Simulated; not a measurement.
Computed results, one entry a study.

### How settings change the result for liquid diethyl ether at 300 K (75 atoms)

The cell holds 75 atoms: 20 C, 5 O and 50 H. Cell: a = 9.535 Å, b = 9.535 Å, c = 9.535 Å, α = 90.0°, β = 90.0°, γ = 90.0°. 5 diethyl ether placed at random, at 0.71 g/cm^3; overlaps pushed apart, then 10 ps at 450 K with MMFF94 bonds, angles, torsions, charges and radii (Halgren, J. Comput. Chem. 17, 490 (1996)) in harmonic and 12-6 forms. Snapshot after 20 ps at 300 K and fixed volume.

```
method                                           : Kohn-Sham DFT, PBE+D3(BJ), PAW (set soft_2), plane waves (and 5 further levels or steps)
program                                          : unnamed code
settings of one run                              : cutoff 420 eV, 1×1×1 k-mesh, fixed occupations
cost                                             : 8 runs, 27 min in all on 4 threads of Arm Neoverse N1, shared host (the runs of this entry)
notes                                            : One k-point samples the zone, so gaps and level spacings can miss the band edges. The program’s warnings: xc potential rough in thin density. At 75 atoms the fastest of the runs at a preset level, support functions medium, takes roughly 14 times the time of plane waves (whose run also made extra analyses, so the like-for-like ratio is larger), in 13 SCF cycles against 9. Between filled and empty levels lie 4.50 eV (at Γ alone); a semilocal functional tends to put such gaps too low. In a disordered cell it changes from sample to sample and from frame to frame. [rest of the remark cut]
free energy per atom                             : -115.4321 eV/atom
pressure                                         : 1.362 GPa
r.m.s. force component                           : 0.8939 eV/Å
spacing of highest filled and lowest empty level : 4.498 eV
wall time of the 8 DFT runs                      : 27 min
```

Tightening the reference moves its forces by 0.62 % with a cutoff of 600 eV, within the tolerance. No finished run tests a denser k-mesh on its own, so convergence there is open. Of the other numerical variants, scf.eigensolver.kind = "davidson" (9.0e-4 %), support functions high (0.68 %) and support functions medium (0.68 %) stay within 1 % of the reference. Among the changes of functional, dispersion, potentials or spin set against this reference, functional LDA (no dispersion) moves the forces most, by 241 meV/Å r.m.s. (27 %).

[Logs are printed without paths, hosts, clocks, repeated set-up lines and the standing remarks that a program may print on its own settings, such as how far it seeks lower states.]

[Hosts, paths, dates, database ids (printed as entryN), source tags and the programs' standing remarks are cut or masked in the printed files.]

[The MMFF94 radii named for the starting cell were scaled by 0.96; in molecules described by MMFF94, hydrogen bound to N, O or S took a small fixed 12-6 site in their place.]
